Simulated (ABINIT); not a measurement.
# MgO (P6_3mc): G0W0 with ABINIT, start to end, part 2 of 3

How does a plane-wave GW calculation on MgO (P6_3mc) run from the first input to the gap?

ABINIT 10.8.3; PBEsol and many-body steps on it, plane waves. Known limits of the many-body steps: not at the basis limit; coarse k mesh.

So far. Step 2 (Ground state): The gap is direct, at Γ.

## Step 3: Bands along the symmetry lines

Level of this step: DFT, PBEsol, plane waves, norm-conserving pseudopotentials (ABINIT).

Levels along a band path, at the cheap level, show where the edges lie and whether the meshes to come will hold them.

The input, run.abi:

```
acell 3*1.0 Angstrom
rprim 
  3.307786986490 0.000000000027 0.000000000000
  -1.653893493269 2.864627560595 0.000000000000
  0.000000000000 0.000000000000 4.982881670000
ntypat 2
znucl 12 8
natom 4
typat 1 1 2 2
xred 
  0.333333333333 0.666666666667 0.002159740000
  0.666666666667 0.333333333333 0.502159740000
  0.333333333333 0.666666666667 0.402440260000
  0.666666666667 0.333333333333 0.902440260000
pp_dirpath "pseudos"
pseudos "Mg.upf, O.upf"
ecut 38
iscf -2
irdden 1
kptopt 0
nkpt 75
kpt 
  0.00000000 0.00000000 0.00000000
  0.06250000 0.00000000 0.00000000
  0.12500000 0.00000000 0.00000000
  0.18750000 0.00000000 0.00000000
  0.25000000 0.00000000 0.00000000
  0.31250000 0.00000000 0.00000000
  0.37500000 0.00000000 0.00000000
  0.43750000 0.00000000 0.00000000
  0.50000000 0.00000000 0.00000000
  0.47916667 0.04166667 0.00000000
  0.45833333 0.08333333 0.00000000
  0.43750000 0.12500000 0.00000000
  0.41666666 0.16666666 0.00000000
  0.39583333 0.20833333 0.00000000
  0.37500000 0.25000000 0.00000000
  0.35416666 0.29166666 0.00000000
  0.33333333 0.33333333 0.00000000
  0.29166666 0.29166666 0.00000000
  0.25000000 0.25000000 0.00000000
  0.20833333 0.20833333 0.00000000
  0.16666666 0.16666666 0.00000000
  0.12500000 0.12500000 0.00000000
  0.08333333 0.08333333 0.00000000
  0.04166667 0.04166667 0.00000000
  0.00000000 0.00000000 0.00000000
  0.00000000 0.00000000 0.06250000
  0.00000000 0.00000000 0.12500000
  0.00000000 0.00000000 0.18750000
  0.00000000 0.00000000 0.25000000
  0.00000000 0.00000000 0.31250000
  0.00000000 0.00000000 0.37500000
  0.00000000 0.00000000 0.43750000
  0.00000000 0.00000000 0.50000000
  0.06250000 0.00000000 0.50000000
  0.12500000 0.00000000 0.50000000
  0.18750000 0.00000000 0.50000000
  0.25000000 0.00000000 0.50000000
  0.31250000 0.00000000 0.50000000
  0.37500000 0.00000000 0.50000000
  0.43750000 0.00000000 0.50000000
  0.50000000 0.00000000 0.50000000
  0.47916667 0.04166667 0.50000000
  0.45833333 0.08333333 0.50000000
  0.43750000 0.12500000 0.50000000
  0.41666666 0.16666666 0.50000000
  0.39583333 0.20833333 0.50000000
  0.37500000 0.25000000 0.50000000
  0.35416666 0.29166666 0.50000000
  0.33333333 0.33333333 0.50000000
  0.29166666 0.29166666 0.50000000
  0.25000000 0.25000000 0.50000000
  0.20833333 0.20833333 0.50000000
  0.16666666 0.16666666 0.50000000
  0.12500000 0.12500000 0.50000000
  0.08333333 0.08333333 0.50000000
  0.04166667 0.04166667 0.50000000
  0.00000000 0.00000000 0.50000000
  0.50000000 0.00000000 0.50000000
  0.50000000 0.00000000 0.43750000
  0.50000000 0.00000000 0.37500000
  0.50000000 0.00000000 0.31250000
  0.50000000 0.00000000 0.25000000
  0.50000000 0.00000000 0.18750000
  0.50000000 0.00000000 0.12500000
  0.50000000 0.00000000 0.06250000
  0.50000000 -0.00000000 0.00000000
  0.33333333 0.33333333 0.50000000
  0.33333333 0.33333333 0.43750000
  0.33333333 0.33333333 0.37500000
  0.33333333 0.33333333 0.31250000
  0.33333333 0.33333333 0.25000000
  0.33333333 0.33333333 0.18750000
  0.33333333 0.33333333 0.12500000
  0.33333333 0.33333333 0.06250000
  0.33333333 0.33333333 0.00000000
istwfk *1
nband 23
nbdbuf 2
tolwfr 1e-08
nstep 40
prtwf 0
prtvol 0
indata_prefix "in"
outdata_prefix "out"
tmpdata_prefix "tmp"
```

On the command line:

```sh
> OMP_NUM_THREADS=1 mpirun -n 4 abinit run.abi > log
```

Numbers of over 12 decimals in the logs are rounded to 6 here.

The program printed:

```text
.Version 10.8.3 of ABINIT. v10.8.2 released Aug 2026.

 Symmetries : space group P6_3 m c (#186); Bravais hP (primitive hexag.)
[... echo of the input left out ...]
== DATASET  1 ==================================================================
-   mpi_nproc: 4, omp_nthreads: 1 (-1 if OMP is not activated)

--- !DatasetInfo
iteration_state: {dtset: 1, }
dimensions: {natom: 4, nkpt: 75, mband: 23, nsppol: 1, nspinor: 1, nspden: 1, mpw: 3594, }
cutoff_energies: {ecut:  38.0, pawecutdg:  -1.0, }
electrons: {nelect:   3.20000000E+01, charge:   0.00000000E+00, occopt:   1.00000000E+00, tsmear:   1.00000000E-02, }

 Real(R)+Recip(G) space primitive vectors, cartesian coordinates (Bohr,Bohr^-1):
 R(1)=  6.2508115  0.0000000  0.0000000  G(1)=  0.1599792  0.0923641  0.0000000
 R(2)= -3.1254057  5.4133615  0.0000000  G(2)=  0.0000000  0.1847281  0.0000000
 R(3)=  0.0000000  0.0000000  9.4162817  G(3)=  0.0000000  0.0000000  0.1061990
 Unit cell volume ucvol=  3.1862722E+02 bohr^3
 Angles (23,13,12)=  9.00000000E+01  9.00000000E+01  1.20000000E+02 degrees

 getcut: wavevector=  0.0000  0.0000  0.0000  ngfft=  36  36  54
         ecut(hartree)=     38.000   => boxcut(ratio)=   2.06660

--- Pseudopotential description ------------------------------------------------
- Mg Generated using ONCVPSP code by D. R. Hamann
- 12.00000  10.00000  180301                  znucl, zion, pspdat
12 -116133 1 -1 1510                          pspcod,pspxc,lmax,lloc,mmax
     nproj     2     2     0
  pspatm : epsatm=    9.18226799
         --- l  ekb(1:nproj) -->
             0    2.230603   -0.826587
             1   -6.503151   -2.501445
 pspatm: atomic psp has been read  and splines computed

- O Generated using ONCVPSP code by D. R. Hamann
-  8.00000   6.00000  180301                  znucl, zion, pspdat
12 -116133 2 -1 936                           pspcod,pspxc,lmax,lloc,mmax
     nproj     2     2     1
  pspatm : epsatm=    6.22910120
         --- l  ekb(1:nproj) -->
             0    6.050032    0.820363
[...]
2   -1.335834
 pspatm: atomic psp has been read  and splines computed

--------------------------------------------------------------------------------

================================================================================
 prteigrs : about to open file out_EIG
 Non-SCF case, kpt    1 (  0.00000  0.00000  0.00000), residuals and eigenvalues=
  6.92E-09  1.60E-09  3.43E-09  8.77E-09  5.67E-09  8.45E-09  2.09E-09  5.26E-09
  1.54E-09  5.93E-09  1.45E-09  3.11E-09  4.94E-09  5.00E-09  6.58E-09  5.94E-09
  2.13E-09  2.88E-09  5.84E-09  4.84E-09  3.97E-09  8.49E-06  3.26E-04
 -2.5454E+00 -2.5452E+00 -1.3339E+00 -1.3320E+00 -1.3317E+00 -1.3317E+00
 -1.3314E+00 -1.3314E+00 -5.1013E-01 -4.7903E-01 -3.8855E-02  5.4033E-02
  5.4033E-02  6.6665E-02  6.6665E-02  8.3006E-02  2.0666E-01  3.9239E-01
  4.5845E-01  5.9763E-01  5.9763E-01  6.6827E-01  6.8428E-01
[...]
4.5188E-01  4.5188E-01  5.6271E-01  5.6271E-01  5.6356E-01
 Non-SCF case, kpt   75 (  0.33333  0.33333  0.00000), residuals and eigenvalues=
[...]
-1.3323E+00 -1.3318E+00 -4.7848E-01 -4.7848E-01 -2.0141E-02  1.0549E-02
  1.0549E-02  3.5105E-02  3.7875E-02  3.7875E-02  3.8208E-01  3.8514E-01
  4.5217E-01  4.5217E-01  5.6203E-01  5.6346E-01  5.6346E-01

--- !ResultsGS
iteration_state: {dtset: 1, }
comment   : Summary of ground state results
lattice_vectors:
- [  6.2508115,   0.0000000,   0.0000000, ]
- [ -3.1254057,   5.4133615,   0.0000000, ]
- [  0.0000000,   0.0000000,   9.4162817, ]
lattice_lengths: [   6.25081,    6.25081,    9.41628, ]
lattice_angles: [ 90.000,  90.000, 120.000, ] # degrees, (23, 13, 12)
lattice_volume:   3.1862722E+02
convergence: {deltae:  0.000E+00, res2:  0.000E+00, residm:  9.914E-09, diffor:  0.000E+00, }
etotal    :  -1.51806572E+02
entropy   :   0.00000000E+00
fermie    :   8.30057598E-02
cartesian_stress_tensor: null
pressure_GPa: null
xred      :
- [  3.3333E-01,   6.6667E-01,   2.1597E-03, Mg]
- [  6.6667E-01,   3.3333E-01,   5.0216E-01, Mg]
- [  3.3333E-01,   6.6667E-01,   4.0244E-01,  O]
- [  6.6667E-01,   3.3333E-01,   9.0244E-01,  O]
cartesian_forces: null
force_length_stats: {min: null, max: null, mean: null, }

 Integrated electronic density in atomic spheres:
 ------------------------------------------------
 Atom  Sphere_radius  Integrated_density
[...]
================================================================================

 ----iterations are completed or convergence reached----

 Mean square residual over all n,k,spin=   40.294E-10; max=  99.135E-10
 reduced coordinates (array xred) for    4 atoms
[...]
0.333333333333      0.666666666667      0.402440260000
       0.666666666667      0.333333333333      0.902440260000

 cartesian coordinates (angstrom) at end:
    1     -1.6e-11     1.909752     0.010762
    2      1.653893     0.954876     2.502203
    3     -1.6e-11     1.909752     2.005312
    4      1.653893     0.954876     4.496753
 length scales=  1.889726125908  1.889726125908  1.889726125908 bohr
              =  1.000000000000  1.000000000000  1.000000000000 angstroms
 prteigrs : about to open file out_EIG
 Eigenvalues (hartree) for nkpt=  75  k points:
 kpt#   1, nband= 23, wtk=  1.00000, kpt=  0.0000  0.0000  0.0000 (reduced coord)
[...]
kpt#   2, nband= 23, wtk=  1.00000, kpt=  0.0625  0.0000  0.0000 (reduced coord)
[...]
kpt#   3, nband= 23, wtk=  1.00000, kpt=  0.1250  0.0000  0.0000 (reduced coord)
[...]
kpt#  74, nband= 23, wtk=  1.00000, kpt=  0.3333  0.3333  0.0625 (reduced coord)
[...]
0.38226    0.38545    0.45188    0.45188    0.56271    0.56271    0.56356
 kpt#  75, nband= 23, wtk=  1.00000, kpt=  0.3333  0.3333  0.0000 (reduced coord)
  -2.54526   -2.54526   -1.33286   -1.33286   -1.33235   -1.33230   -1.33230   -1.33178
  -0.47848   -0.47848   -0.02014    0.01055    0.01055    0.03511    0.03787    0.03787
   0.38208    0.38514    0.45217    0.45217    0.56203    0.56346    0.56346

== END DATASET(S) ==============================================================
================================================================================

 -outvars: echo values of variables after computation  --------
            nband          23
             nkpt          75
          spgroup         186
 [... the other variables as echoed above ...]

 Calculation completed.
```

Elapsed: 20 s, on 4 MPI ranks of Arm Neoverse V1, shared host; peak memory 0.34 GiB; 81 s of CPU time.

This step gave:

* gap: 3.365 eV
* k of the valence top: 0, 0, 0
* k of the conduction bottom: 0, 0, 0
* least direct gap: 3.365 eV

The gap is 3.365 eV, as in the run before at this level.

Electronic bands along the path, in eV, zero at the top of the highest filled band:

| point | band 13 | band 14 | band 15 | band 16 | band 17 | band 18 | band 19 | band 20 |
| --- | --- | --- | --- | --- | --- | --- | --- | --- |
| Γ | -0.79 | -0.44 | -0.44 | 0.00 | 3.36 | 8.42 | 10.22 | 14.00 |
| halfway | -1.51 | -1.09 | -0.46 | -0.24 | 5.46 | 9.17 | 9.94 | 11.09 |
| M | -1.78 | -1.32 | -0.84 | -0.52 | 7.62 | 7.97 | 9.11 | 10.66 |
| halfway | -1.72 | -1.56 | -0.93 | -0.87 | 7.89 | 8.19 | 9.31 | 10.60 |
| K | -1.97 | -1.30 | -1.23 | -1.23 | 8.14 | 8.22 | 10.05 | 10.05 |
| halfway | -1.81 | -1.07 | -0.65 | -0.33 | 5.96 | 9.04 | 10.32 | 10.62 |
| Γ | -0.79 | -0.44 | -0.44 | 0.00 | 3.36 | 8.42 | 10.22 | 14.00 |
| halfway | -0.74 | -0.74 | -0.50 | -0.50 | 4.26 | 7.48 | 11.22 | 14.05 |
| A | -0.62 | -0.62 | -0.62 | -0.62 | 5.88 | 5.88 | 13.10 | 13.10 |
| halfway | -0.81 | -0.81 | -0.79 | -0.79 | 6.79 | 6.79 | 11.47 | 11.47 |
| L | -0.95 | -0.95 | -0.73 | -0.73 | 7.24 | 7.24 | 10.69 | 10.69 |
| halfway | -1.55 | -1.55 | -0.48 | -0.48 | 7.71 | 7.71 | 10.38 | 10.38 |
| H | -2.14 | -2.14 | -0.39 | -0.39 | 8.33 | 8.33 | 9.81 | 9.81 |
| halfway | -1.08 | -1.08 | -0.65 | -0.65 | 7.04 | 7.04 | 11.22 | 11.22 |
| A | -0.62 | -0.62 | -0.62 | -0.62 | 5.88 | 5.88 | 13.10 | 13.10 |
| jump to L | -0.95 | -0.95 | -0.73 | -0.73 | 7.24 | 7.24 | 10.69 | 10.69 |
| halfway | -1.36 | -1.22 | -0.65 | -0.59 | 7.34 | 7.52 | 10.05 | 10.73 |
| M | -1.78 | -1.32 | -0.84 | -0.52 | 7.62 | 7.97 | 9.11 | 10.66 |
| jump to H | -2.14 | -2.14 | -0.39 | -0.39 | 8.33 | 8.33 | 9.81 | 9.81 |
| halfway | -2.41 | -1.57 | -0.72 | -0.72 | 8.21 | 8.31 | 9.93 | 9.93 |
| K | -1.97 | -1.30 | -1.23 | -1.23 | 8.14 | 8.22 | 10.05 | 10.05 |

The electronic bands as a text plot (rows in eV, shown from -8.0 to 9.4 only):

```
    9.0 | +++++++++     +++++                               +
    8.3 |+    ++++++++++     +++              +++           +++++
    7.6 |      ++++    +        +        +++++   ++     +++++
    6.8 |     +         +        +   ++++          ++   +
    6.1 |    +           +        +++                +++
    5.4 |   +             +      +
    4.7 |  +
    3.9 | +                +++ ++
    3.2 |+                    +
    2.5 |
    1.8 |
    1.0 |
    0.3 |*                   **
   -0.4 |**********    ***************   **********************
   -1.1 |*************************   ********     ***   *****  **
   -1.9 |  ****************       ***        *****    **   **** *
   -2.6 |   *** *  ********      *   ***     *********   ********
   -3.3 |***   ****        ******       *****           *****
   -4.0 |
   -4.7 |
   -5.5 |
   -6.2 |
   -6.9 |
   -7.6 |
         Γ      M    K        Γ   A       L    H       A|L M|H  K
```

## Step 4: Empty states on the mesh, 3×3×2 mesh, 79 bands

The sums over transitions need many empty states on a uniform mesh; this step solves for them.

The input, run.abi:

```
acell 3*1.0 Angstrom
rprim 
  3.307786986490 0.000000000027 0.000000000000
  -1.653893493269 2.864627560595 0.000000000000
  0.000000000000 0.000000000000 4.982881670000
ntypat 2
znucl 12 8
natom 4
typat 1 1 2 2
xred 
  0.333333333333 0.666666666667 0.002159740000
  0.666666666667 0.333333333333 0.502159740000
  0.333333333333 0.666666666667 0.402440260000
  0.666666666667 0.333333333333 0.902440260000
pp_dirpath "pseudos"
pseudos "Mg.upf, O.upf"
ecut 38
ngkpt 3 3 2
nshiftk 1
shiftk 0 0 0
kptopt 1
chksymbreak 0
iscf -2
irdden 1
istwfk *1
nband 79
nbdbuf 6
tolwfr 1e-09
nstep 60
prtvol 0
indata_prefix "in"
outdata_prefix "out"
tmpdata_prefix "tmp"
```

The program printed:

```text
.Version 10.8.3 of ABINIT. v10.8.2 released Aug 2026.

 Symmetries : space group P6_3 m c (#186); Bravais hP (primitive hexag.)
[... echo of the input left out ...]
== DATASET  1 ==================================================================
-   mpi_nproc: 4, omp_nthreads: 1 (-1 if OMP is not activated)

--- !DatasetInfo
iteration_state: {dtset: 1, }
dimensions: {natom: 4, nkpt: 6, mband: 79, nsppol: 1, nspinor: 1, nspden: 1, mpw: 3588, }
cutoff_energies: {ecut:  38.0, pawecutdg:  -1.0, }
electrons: {nelect:   3.20000000E+01, charge:   0.00000000E+00, occopt:   1.00000000E+00, tsmear:   1.00000000E-02, }

 Real(R)+Recip(G) space primitive vectors, cartesian coordinates (Bohr,Bohr^-1):
 R(1)=  6.2508115  0.0000000  0.0000000  G(1)=  0.1599792  0.0923641  0.0000000
 R(2)= -3.1254057  5.4133615  0.0000000  G(2)=  0.0000000  0.1847281  0.0000000
 R(3)=  0.0000000  0.0000000  9.4162817  G(3)=  0.0000000  0.0000000  0.1061990
 Unit cell volume ucvol=  3.1862722E+02 bohr^3
 Angles (23,13,12)=  9.00000000E+01  9.00000000E+01  1.20000000E+02 degrees

 getcut: wavevector=  0.0000  0.0000  0.0000  ngfft=  36  36  54
         ecut(hartree)=     38.000   => boxcut(ratio)=   2.06660

--- Pseudopotential description ------------------------------------------------
- Mg Generated using ONCVPSP code by D. R. Hamann
- 12.00000  10.00000  180301                  znucl, zion, pspdat
12 -116133 1 -1 1510                          pspcod,pspxc,lmax,lloc,mmax
     nproj     2     2     0
  pspatm : epsatm=    9.18226799
         --- l  ekb(1:nproj) -->
             0    2.230603   -0.826587
             1   -6.503151   -2.501445
 pspatm: atomic psp has been read  and splines computed

- O Generated using ONCVPSP code by D. R. Hamann
-  8.00000   6.00000  180301                  znucl, zion, pspdat
12 -116133 2 -1 936                           pspcod,pspxc,lmax,lloc,mmax
     nproj     2     2     1
  pspatm : epsatm=    6.22910120
         --- l  ekb(1:nproj) -->
             0    6.050032    0.820363
[...]
2   -1.335834
 pspatm: atomic psp has been read  and splines computed

--------------------------------------------------------------------------------

================================================================================
 prteigrs : about to open file out_EIG
 Non-SCF case, kpt    1 (  0.00000  0.00000  0.00000), residuals and eigenvalues=
  2.99E-10  3.66E-10  3.69E-10  5.53E-10  2.17E-10  5.13E-10  2.28E-10  3.75E-10
  2.06E-10  1.74E-10  2.11E-10  2.56E-10  2.77E-10  2.01E-10  1.33E-10  1.91E-10
  8.98E-10  1.23E-10  1.91E-10  8.10E-11  8.29E-11  2.00E-10  5.96E-10  4.29E-10
[...]
7.58E-10  8.26E-10  8.57E-08  2.49E-06  4.91E-05  3.02E-05  6.60E-05
 -2.5454E+00 -2.5452E+00 -1.3339E+00 -1.3320E+00 -1.3317E+00 -1.3317E+00
 -1.3314E+00 -1.3314E+00 -5.1013E-01 -4.7903E-01 -3.8855E-02  5.4033E-02
  5.4033E-02  6.6665E-02  6.6665E-02  8.3006E-02  2.0666E-01  3.9239E-01
[...]
2.2182E+00  2.2182E+00  2.2537E+00  2.3427E+00  2.3552E+00  2.3552E+00
  2.3830E+00  2.3830E+00  2.4068E+00  2.4461E+00  2.4462E+00  2.4544E+00
  2.4645E+00
 prteigrs : prtvol=0 or 1, do not print more k-points.

--- !ResultsGS
iteration_state: {dtset: 1, }
comment   : Summary of ground state results
lattice_vectors:
- [  6.2508115,   0.0000000,   0.0000000, ]
- [ -3.1254057,   5.4133615,   0.0000000, ]
- [  0.0000000,   0.0000000,   9.4162817, ]
lattice_lengths: [   6.25081,    6.25081,    9.41628, ]
lattice_angles: [ 90.000,  90.000, 120.000, ] # degrees, (23, 13, 12)
lattice_volume:   3.1862722E+02
convergence: {deltae:  0.000E+00, res2:  0.000E+00, residm:  9.905E-10, diffor:  0.000E+00, }
etotal    :  -1.51806572E+02
entropy   :   0.00000000E+00
fermie    :   8.30057598E-02
cartesian_stress_tensor: null
pressure_GPa: null
xred      :
- [  3.3333E-01,   6.6667E-01,   2.1597E-03, Mg]
- [  6.6667E-01,   3.3333E-01,   5.0216E-01, Mg]
- [  3.3333E-01,   6.6667E-01,   4.0244E-01,  O]
- [  6.6667E-01,   3.3333E-01,   9.0244E-01,  O]
cartesian_forces: null
force_length_stats: {min: null, max: null, mean: null, }

 Integrated electronic density in atomic spheres:
 ------------------------------------------------
 Atom  Sphere_radius  Integrated_density
[...]
================================================================================

 ----iterations are completed or convergence reached----

 Mean square residual over all n,k,spin=   39.009E-11; max=  99.054E-11
 reduced coordinates (array xred) for    4 atoms
[...]
0.333333333333      0.666666666667      0.402440260000
       0.666666666667      0.333333333333      0.902440260000

 cartesian coordinates (angstrom) at end:
    1     -1.6e-11     1.909752     0.010762
    2      1.653893     0.954876     2.502203
    3     -1.6e-11     1.909752     2.005312
    4      1.653893     0.954876     4.496753
 length scales=  1.889726125908  1.889726125908  1.889726125908 bohr
              =  1.000000000000  1.000000000000  1.000000000000 angstroms
 prteigrs : about to open file out_EIG
 Eigenvalues (hartree) for nkpt=   6  k points:
 kpt#   1, nband= 79, wtk=  0.05556, kpt=  0.0000  0.0000  0.0000 (reduced coord)
[...]
1.97660    2.00321    2.05915    2.05915    2.07488    2.07488    2.10377    2.10377
   2.13014    2.19403    2.21817    2.21817    2.25368    2.34272    2.35524    2.35524
   2.38301    2.38301    2.40675    2.44609    2.44625    2.45442    2.46449
 prteigrs : prtvol=0 or 1, do not print more k-points.

== END DATASET(S) ==============================================================
================================================================================

 -outvars: echo values of variables after computation  --------
            nband          79
             nkpt           6
          spgroup         186
 [... the other variables as echoed above ...]

 Calculation completed.
```

Wall time 13 s (4 MPI ranks); peak memory 0.28 GiB.

Numbers from this step:

- gap: 3.365 eV
- k of the valence top: 0, 0, 0
- k of the conduction bottom: 0, 0, 0
- least direct gap: 3.365 eV
- k points computed: 6
- lowest point of the top converged band, above the valence top: 59.8659 eV

On this mesh the gap is 3.365 eV.

(Part 2 of 3 ends here.)

[Paths, hosts, dates, memory and timing lines, banners, echoed tables and standing remarks are left out of the program output.]

[Logs are printed without paths, hosts, clocks, repeated set-up lines and the standing remarks that a program may print on its own settings, such as how far it seeks lower states.]

[Runs of the session that timed out or met a known fault of the program may be left out.]

[Hosts, paths, dates, database ids (printed as entryN), source tags and the programs' standing remarks are cut or masked in the printed files.]

[G0W0 gaps are taken among the corrected bands and points alone; a level outside them can change the order at an edge.]

[Where the unnamed code stands beside ABINIT at settings called matched, ABINIT's density can come from a denser mesh and the files from another edition; pairs whose starting gaps differed by over 0.03 eV were left out, so agreement reads better than it is.]
